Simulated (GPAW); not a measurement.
Consider CaSi2 (R-3m).

```xyz
3
Lattice="1.9191 1.1080 5.2785 -1.9191 1.1080 5.2785 0.0000 -2.2160 5.2785" Properties=species:S:1:pos:R:3 pbc="T T T"
Ca    0.0000    0.0000    0.0000
Si    0.0000    0.0000    3.1171
Si    0.0000    0.0000   12.7185
```

Absorber: atom 2, with 3 Si at 2.41 Å (pyramidal, site symmetry 3m). Method: GPAW, LDA, excited-electron core hole (neutral cell), 12-atom cell with 6.9 Å between holes, 4×4×4 k points, dipole transitions, Gaussian full width 0.9 eV up to 4 eV, rising linearly to 3.5 eV at 25 eV.

**Question.** Where do the maxima of the Si K edge fall?

Main maxima up to 24 eV above the zero (height): 1.9 eV (1.18), 4.3 eV (1.65), 9.7 eV (0.98), 14.1 eV (0.91) and 17.2 eV (0.92). A K edge sees empty p states on the absorber. The total-energy difference is 1843.12 eV. One term is added: -14.86 eV, since the hole is spin-paired here and a spin-polarised one costs that much less in the free atom (computed apart). The photon energy is then 1828.26 eV. The tabulated edge of the element is 1839 eV. The functional leaves an error in such absolute values: in the free atom LDA prices this hole 7.8 eV below PBE (computed apart), and PBE is itself good to a few eV.

The Si K spectrum (energy from the lowest empty level; intensity scaled to a mean of 1 over the first 20 eV; polarised curves are means over the symmetry-equivalent atoms):

```tsv
E (eV)	isotropic	ε ⊥ c	ε ∥ c
-2.0	0.00	0.00	0.00
-1.0	0.00	0.00	0.00
0.0	0.46	0.52	0.35
1.0	0.86	1.04	0.51
2.0	1.18	1.49	0.56
3.0	1.09	1.38	0.52
4.0	1.59	1.56	1.66
5.0	1.51	1.21	2.11
6.0	1.39	1.08	2.00
7.0	1.22	1.17	1.31
8.0	0.94	0.96	0.91
9.0	0.95	0.95	0.95
10.0	0.97	1.09	0.74
11.0	0.86	1.00	0.58
12.0	0.75	0.85	0.55
13.0	0.80	0.87	0.67
14.0	0.90	0.96	0.79
15.0	0.86	0.87	0.82
16.0	0.85	0.88	0.79
17.0	0.92	1.01	0.75
18.0	0.87	0.93	0.75
19.0	0.77	0.75	0.82
20.0	0.75	0.67	0.91
21.0	0.78	0.68	0.98
22.0	0.79	0.69	0.98
23.0	0.77	0.70	0.92
24.0	0.77	0.73	0.84
25.0	0.79	0.79	0.80
26.0	0.81	0.83	0.78
27.0	0.78	0.80	0.75
28.0	0.71	0.72	0.69
```

The mesh is coarse (0.26 Å⁻¹ between points), so small maxima may be mesh ripples. The structure is a computed Materials Project entry and may be a hypothetical form.

What the underlying runs cost (GPAW, LDA, CaSi2, cutoff 430 eV), all on 4 MPI ranks of Arm Neoverse V2, shared host:

| run | atoms | k-mesh | spectrum's k-mesh | empty bands | core hole | wall time |
| --- | --- | --- | --- | --- | --- | --- |
| SCF | 3 | 8×8×8 | – | – | – | 20 s |
| core-level spectrum | 12 | 3×3×3 | 4×4×4 | 163 | XCH | 3.3 min |

[Banner, clock and machine lines of the logs are left out without a mark of their own.]

[Logs are printed without paths, hosts, clocks, repeated set-up lines and the standing remarks that a program may print on its own settings, such as how far it seeks lower states.]

[Hosts, paths, dates, database ids (printed as entryN), source tags and the programs' standing remarks are cut or masked in the printed files.]

[Lists of maxima count a maximum above −3 eV only where it reaches 4 % of the highest in the window and stands out from its surroundings by 2 % of it (1.5 % where it reaches 55 %); shoulders and weaker maxima are passed over, and of the rest the first, up to two pre-edge ones and the few strongest are named.]
